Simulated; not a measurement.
# H_O (+1) in a 128-atom cell of MgO (Fm-3m), part 2 of 2

Aim: the structure, spin and electronic states of H_O in MgO (Fm-3m) with charge +1. The model is a cell of 128 host atoms with 1 O taken out and 1 H put in.

Plane-wave PAW DFT, PBEsol; relaxation and single points of a defect supercell at fixed charge in a uniform background.

So far: Starting point; Geometry, PBEsol.

### Step 3. Levels and charges at this geometry

Level of this step: plane-wave PAW DFT, PBEsol; single point of a charged defect supercell on the structure relaxed with PBEsol.

This run also reports how far each state near the gap is spread.

qp1.point/input.yaml

```yaml
crystal:
  checkpoint: "../qp1.relax_smeared.run"
  host: checkpoint
total_charge: 1
basis:
  ecutwfc: 420
  xc_grid: 2
hamiltonian:
  xc: pbesol
kpoints:
  mp_grid: { grid: [1, 1, 1] }
scf:
  occupations: { method: fermi_dirac, width: 0.01 }
  max_iter: 80
output:
  forces: true
  eigenvalues: true
  charged_corrections:
    epsilon: 3.25
    static_epsilon: 10.37
    defect_position: [0.375, 0.625, 0.375]
  eigenstates: { localisation: true }
  populations: true
  band_densities: [{ bands: [v1, v1] }, { bands: [c1, c1] }]
  write_density: true
  write_potential: true
  volumetric_format: npy
  elf: true
checkpoint:
  read: "../qp1.relax_smeared.run"
  write: "../qp1.point.run"
  compress: false
  write_wavefunctions: false
  write_every: 100000
```

Run with:

```sh
> dft run input.yaml --threads 4 --pin off --max-ram 14131MiB --backend cpu --events-out ev --progress --plain --runs-dir out
```

Numbers of over 12 decimals in the logs are rounded to 6 here.

The log of the run:

```text
[...]
Warning: the atoms were moved onto the symmetric positions of the space group found under crystal.symmetry.tolerance 1.0e-5 (fractional; [...]
Warning: at least one further symmetry operation maps every atom of the structure, as the run holds it, onto an atom to within 2.04e-5 (fractional), and is not used: no operation is sought that the atoms, as the run holds them, miss by more than 2.00e-5, [...]
Warning: 16 further operations each map every atom onto an atom to within the bar at which the run's group was sought, crystal.symmetry.tolerance = 1.0e-5 (fractional) or twice it, and were not used: together with those that the run uses (2 unitary) they do [...]
Warning: checkpoint.read: the run can stay near the saved state's solution: 109 site(s) moved relative to the saved geometry (max |Δs| = 5.085e-6 fractional); [...]
crystal.checkpoint: the structure is that of <dir>, a `relax` run, at its step 4: its result, under pbesol at a charge of 1 e; 128 atoms read, 0 with a starting moment; crystal.structure_sha256 for this input is
[...]
Crystal: 128 atoms, lattice volume = 1197.646 Å³
Basis set: ecut = 420 eV, 23409 PW (Γ), exchange–correlation on 160×160×160 points (8 copies of the dense FFT grid, shifted against one another)
Bands: 637, of which v1, the nominal top of the filled ones, is band 509 counted from 1 (508 counted from 0)
Symmetry: 2 space group operations
[...]
k-points: 1
[...]
iter 1 solved again at ethr=1.40e-8 eV; its pass at ethr=3.10e-3 eV (dr2=1.42e-4 eV) is discarded
[...]
SCF iter   7: F=-157917.924486 eV  HF=-157917.924486 eV  |F-HF|=5.82e-11  |Δ(HF+E_count)|=  2.91e-11  Δρ=1.05e-7  dr2=3.63e-11  ethr=1.00e-12  ⟨swp⟩=4.0  Hψ=2299  notcnv=0
SCF 1 converged in 7 iterations: F = -157917.924486 eV  dr2 = 3.63e-11
[...]
SCF converged after 7 iterations
Free energy (F): -157917.924486 eV
[...]
Internal energy: -157917.924486 eV  (E = F + TS)
E sigma→0 (E₀):  -157917.924486 eV
Fermi energy:    10.321215 eV
[...]
--- Forces (eV/Å), atoms counted from 1 ---
  atom   1  Mg    -0.00021624    -0.00012504     0.00000000
  atom   2  O      0.00014318    -0.00012291     0.00032334
  [... 41 atoms left out ...]
  atom  44  O      0.00043672    -0.00000325     0.00044711
  [... 5 atoms left out ...]
  atom  50  O      0.00082621     0.00048349     0.00000000
  [... 1 atom left out ...]
  atom  52  H      0.00035030    -0.00017470     0.00000000
  atom  53  Mg     0.00019057     0.00024866     0.00010980
  [... 5 atoms left out ...]
  atom  59  Mg    -0.00005881     0.00123819     0.00000000
  [... 1 atom left out ...]
  atom  61  Mg    -0.00012858    -0.00008293     0.00000000
  [... 14 atoms left out ...]
  atom  76  O      0.00036491    -0.00041104     0.00000000
  [... 6 atoms left out ...]
  atom  83  Mg     0.00031872    -0.00040782     0.00000000
  [... 1 atom left out ...]
  atom  85  Mg     0.00018926    -0.00021612     0.00000000
  [... 5 atoms left out ...]
  atom  91  Mg     0.00019057     0.00024866    -0.00010980
  [... 37 atoms left out ...]
  max |Σ_I F_I| component: 2.94e-6 eV/Å
--- Charged-cell corrections in eV (Makov–Payne, q = +1.000 e, ε = 3.250 of the electrons, 10.370 with the ions) ---
[...]
E_corr1          = +0.602516  (monopole, q²α_M/2εL)
  F Makov-Payne    = n/a  (the rows are of the electrons' constant alone; dft place-levels tells what screens the charge)
[...]
--- Band table (eV) ---
[...]
--- Löwdin populations: 128 sites ---
  site symbol       q [e]
     0     Mg      8.4690
     1      O      7.3741
  [... 41 atoms left out ...]
    43      O      7.3702
  [... 5 atoms left out ...]
    49      O      7.3702
  [... 1 atom left out ...]
    51      H      1.6357
    52     Mg      8.4833
  [... 5 atoms left out ...]
    58     Mg      8.4833
  [... 1 atom left out ...]
    60     Mg      8.4833
  [... 14 atoms left out ...]
    75      O      7.3702
  [... 6 atoms left out ...]
    82     Mg      8.4833
  [... 1 atom left out ...]
    84     Mg      8.4833
  [... 5 atoms left out ...]
    90     Mg      8.4833
  [... 37 atoms left out ...]
  spilling = 0.009410 (of n_electrons = 1018.000000)
--- Band densities, each state counted as filled ---
  window                                       electrons  max residual (eV)  cut levels
  bands: [v1, v1]                               2.000000             2.6e-9           1
  bands: [c1, c1]                               2.000000             9.0e-8           0
```

Wall time 49 s (4 threads of Arm Neoverse V1, shared host); peak memory 2.2 GiB; 3.1 min of CPU time.

States next to the filling edge at the first k-point, on the run's own zero (eigenstates.tsv). The participation number counts the atoms that a state is spread over, of 128; bands count from 0.

| spin | band | energy (eV) | occupation | participation | largest share on | share |
| --- | --- | --- | --- | --- | --- | --- |
| both | 503 | 7.637 | 2.00 | 33.5 | O10 | 0.08 |
| both | 504 | 7.639 | 2.00 | 37.0 | O36 | 0.07 |
| both | 505 | 7.639 | 2.00 | 37.0 | O56 | 0.07 |
| both | 506 | 7.947 | 2.00 | 65.3 | O104 | 0.02 |
| both | 507 | 7.947 | 2.00 | 65.5 | O104 | 0.02 |
| both | 508 | 7.947 | 2.00 | 65.3 | O104 | 0.02 |
| both | 509 | 12.684 | 0.00 | 127.1 | H52 | 0.01 |
| both | 510 | 14.116 | 0.00 | 14.5 | H52 | 0.21 |
| both | 511 | 14.116 | 0.00 | 13.4 | H52 | 0.21 |
| both | 512 | 14.116 | 0.00 | 14.5 | H52 | 0.21 |
| both | 513 | 14.922 | 0.00 | 78.0 | O36 | 0.04 |

Under PBEsol at the zone centre alone, the highest filled state is spread over 65 of 128 atoms, and the lowest empty one, 4.74 eV above it, is spread over 127 of 128 atoms.

Löwdin populations of the atoms near the centre, and their excess over far atoms of the same element, which can also hold differences between inequivalent host sites (the log counts sites from 0):

| atom | distance from the centre (Å) | electrons | excess |
| --- | --- | --- | --- |
| H52 | 0.00 | 1.636 | - |
| Mg83 | 2.20 | 8.483 | 0.013 |
| Mg53 | 2.20 | 8.483 | 0.013 |
| Mg85 | 2.20 | 8.483 | 0.013 |
| Mg59 | 2.20 | 8.483 | 0.013 |
| Mg91 | 2.21 | 8.483 | 0.013 |
| Mg61 | 2.21 | 8.483 | 0.013 |
| O44 | 2.95 | 7.370 | -0.005 |

Smooth density of the highest filled band in the ac plane at fractional y = 0.625, through the centre, with atoms of O and H within 0.45 Å of it.

Ten steps, logarithmic in the rise over the least value, from '0' (0.00 × 1e-2 Å⁻³) to '9' (3.05 × 1e-2 Å⁻³), each cell a mean:
```
1233210001332100012332100012332000
1467652003576531014676520024676410
1379986302589974113799863025799741
0147997410257986301479974103689752
0013555310013454300134553100245432
0000122100000111100000121000001110
0012100001111000012332100013332000
0135542002455310014677420024776410
0257875201478763013699852014799741
0136875300246775201479974103689852
0002443210012343200135654100246542
0000011110000111000001221000001221
0123200000000000002331000013431000
0246631000000000013565310025786310
0147864100000000012578630014799631
0025785210000000001258752002589852
0001354210000000000024542000146642
0000011100000000000000111000001221
1233210001222100011222100013432000
1467742002465420012456420025776410
0369985201478863002578741025899741
0147997410146775201367642003689852
0012465410001343200023321000246542
0000122100000000000000000000001221
```
Columns run along a (11.9 Å), rows up along c (11.9 Å). Atoms in or near the plane, at fractional coordinates: O at (0.13, 0.13), O at (0.13, 0.38), O at (0.13, 0.62), O at (0.13, 0.87), O at (0.37, 0.13), H at (0.37, 0.38), O at (0.37, 0.62), O at (0.37, 0.88), O at (0.62, 0.13), O at (0.62, 0.38), O at (0.62, 0.62), O at (0.62, 0.88), O at (0.87, 0.13), O at (0.87, 0.38) and more.

Smooth density of the lowest empty band in the ac plane at fractional y = 0.625, through the centre, with atoms of O and H within 0.45 Å of it.

Values in units of 1e-2 Å⁻³, 13 rows by 16 columns, each cell a mean:
```
0.1 0.1 0.1 0.2 0.1 0.1 0.1 0.2 0.1 0.1 0.1 0.2 0.1 0.1 0.1 0.2
0.1 0.7 1.1 0.1 0.1 0.6 1.0 0.1 0.1 0.7 1.1 0.1 0.1 0.6 1.0 0.1
0.2 0.1 0.2 0.1 0.2 0.1 0.2 0.1 0.2 0.1 0.2 0.1 0.2 0.1 0.2 0.1
0.1 0.1 0.1 0.2 0.1 0.1 0.1 0.2 0.1 0.1 0.1 0.2 0.1 0.1 0.1 0.2
0.1 1.0 0.7 0.1 0.1 0.7 1.0 0.1 0.1 0.7 0.9 0.1 0.1 0.7 0.8 0.1
0.2 0.1 0.1 0.0 0.1 0.0 0.1 0.1 0.2 0.2 0.4 0.1 0.2 0.2 0.4 0.1
0.2 0.1 0.1 0.0 0.0 0.0 0.0 0.1 0.2 0.1 0.1 0.2 0.2 0.1 0.1 0.2
0.1 0.7 0.2 0.0 0.1 0.8 0.7 0.0 0.0 0.3 0.7 0.1 0.1 0.5 0.5 0.1
0.1 0.4 0.6 0.0 0.0 0.4 1.1 0.1 0.0 0.1 0.9 0.1 0.1 0.3 0.7 0.1
0.2 0.1 0.1 0.1 0.1 0.0 0.0 0.0 0.0 0.1 0.1 0.1 0.2 0.2 0.1 0.1
0.1 0.3 0.2 0.2 0.1 0.1 0.0 0.1 0.0 0.1 0.1 0.2 0.1 0.3 0.2 0.2
0.2 0.5 1.0 0.1 0.1 0.6 1.1 0.1 0.1 0.3 1.4 0.1 0.1 0.5 1.1 0.1
0.2 0.2 0.1 0.1 0.2 0.1 0.1 0.1 0.2 0.2 0.1 0.1 0.2 0.2 0.1 0.1
```
Columns run along a (11.9 Å), rows up along c (11.9 Å). Atoms in or near the plane, at fractional coordinates: O at (0.13, 0.13), O at (0.13, 0.38), O at (0.13, 0.62), O at (0.13, 0.87), O at (0.37, 0.13), H at (0.37, 0.38), O at (0.37, 0.62), O at (0.37, 0.88), O at (0.62, 0.13), O at (0.62, 0.38), O at (0.62, 0.62), O at (0.62, 0.88), O at (0.87, 0.13), O at (0.87, 0.38) and more.

ELF in the ac plane at fractional y = 0.625, through the centre, with atoms of O and H within 0.45 Å of it. It is the smooth field of the valence electrons, not physical close to the nuclei.

Ten even steps from '0' (0.56 × 1e-1) to '9' (9.99 × 1e-1), each cell a mean:
```
1355310002454200014553100025542000
2677763004777751026777630047777510
1576477303774576115764673037745761
0267667610477677402676676104776774
0014677620025777400146776200257774
0000123200000233100001232000002331
1355310002454200013553100024542000
2677763004777741026777630047777510
1576467403774575115764773037745761
0267667620476577402676676104775774
0014677630036777400146776200257774
0000133310001343100001232000002331
1355310001353100014553100024542000
2677763103899841036777630047777510
1476467512799995126764773037745761
0157667630389998303676676104776774
0014677620015887300146775200257774
0000123200011121001001232000002331
1355310002565310025653100025542000
2677763004777752026777630047777510
1576467402674576115764773037745761
0267667620377677402676776104776774
0014677620025776400146775100257764
0000123200000122100001222000002321
```
Columns run along a (11.9 Å), rows up along c (11.9 Å). Atoms in or near the plane, at fractional coordinates: O at (0.13, 0.13), O at (0.13, 0.38), O at (0.13, 0.62), O at (0.13, 0.87), O at (0.37, 0.13), H at (0.37, 0.38), O at (0.37, 0.62), O at (0.37, 0.88), O at (0.62, 0.13), O at (0.62, 0.38), O at (0.62, 0.62), O at (0.62, 0.88), O at (0.87, 0.13), O at (0.87, 0.38) and more.

From the caveats of place-levels on the PBEsol run of this state at the zone centre alone, each cut to its opening words:

- charge +1: it parts from the run at its places by a charge that spreads by about 4.1 Å along one vector (1.7 Å or more is wide), by its potential at epsilon 3.25, taken [...]
- charge +1: its only k-point is the zone centre, where a defect's energies can be off by tenths of an eV or more

### Step 4. Summary of results

- charge: +1
- total moment: none, the run has no spin polarisation
- energy gained in the first finished relaxation of this state as set up: 2.92 eV, from the randomly displaced start
- largest displacement from the ideal sites: 0.10 Å
- neighbours of H52: Mg 2.20, Mg 2.20, Mg 2.20, Mg 2.20, Mg 2.20, Mg 2.21 Å
- move of H52 off its site: 0.00 Å
- highest filled state at the first k-point: spread over 65 of 128 atoms
- lowest empty state at the first k-point: 4.74 eV above it, spread over 127 of 128 atoms

At charge +1 the cell relaxes by 2.92 eV from its start (a figure that depends in part on that start) in its first finished relaxation; after the last one (PBEsol) atoms stand up to 0.10 Å from the ideal sites; at the first k-point the highest filled state is spread over 65 of 128 atoms and the lowest empty one lies 4.74 eV above it. place-levels (PBEsol) holds charge +1 at 0 μB. The energy fell by 2.925 eV from the randomly displaced start; against the sites as typed, Mg59 ends farthest off, by 0.10 Å. Against a neutral run at the same places, place-levels reads the difference in charge as wide (4.13 Å where it is widest against the cell, wide from 1.69 Å); the carrier so read can be that of either run. Keep in mind: sampling at the zone centre alone can move energies of charged and open-shell states by tenths of an eV or more in cells of this size; PBEsol makes the gap too small and tends to spread out bound carriers.

[Logs are printed without paths, hosts, clocks, repeated set-up lines and the standing remarks that a program may print on its own settings, such as how far it seeks lower states.]

[Hosts, paths, dates, database ids (printed as entryN), source tags and the programs' standing remarks are cut or masked in the printed files.]

[A defect's name tells the site on which it was built; relaxed atoms can leave that site.]

[For some hosts the program warned that the k-mesh of the response run may be too coarse for force constants and the static dielectric constant; such warnings are not shown here.]
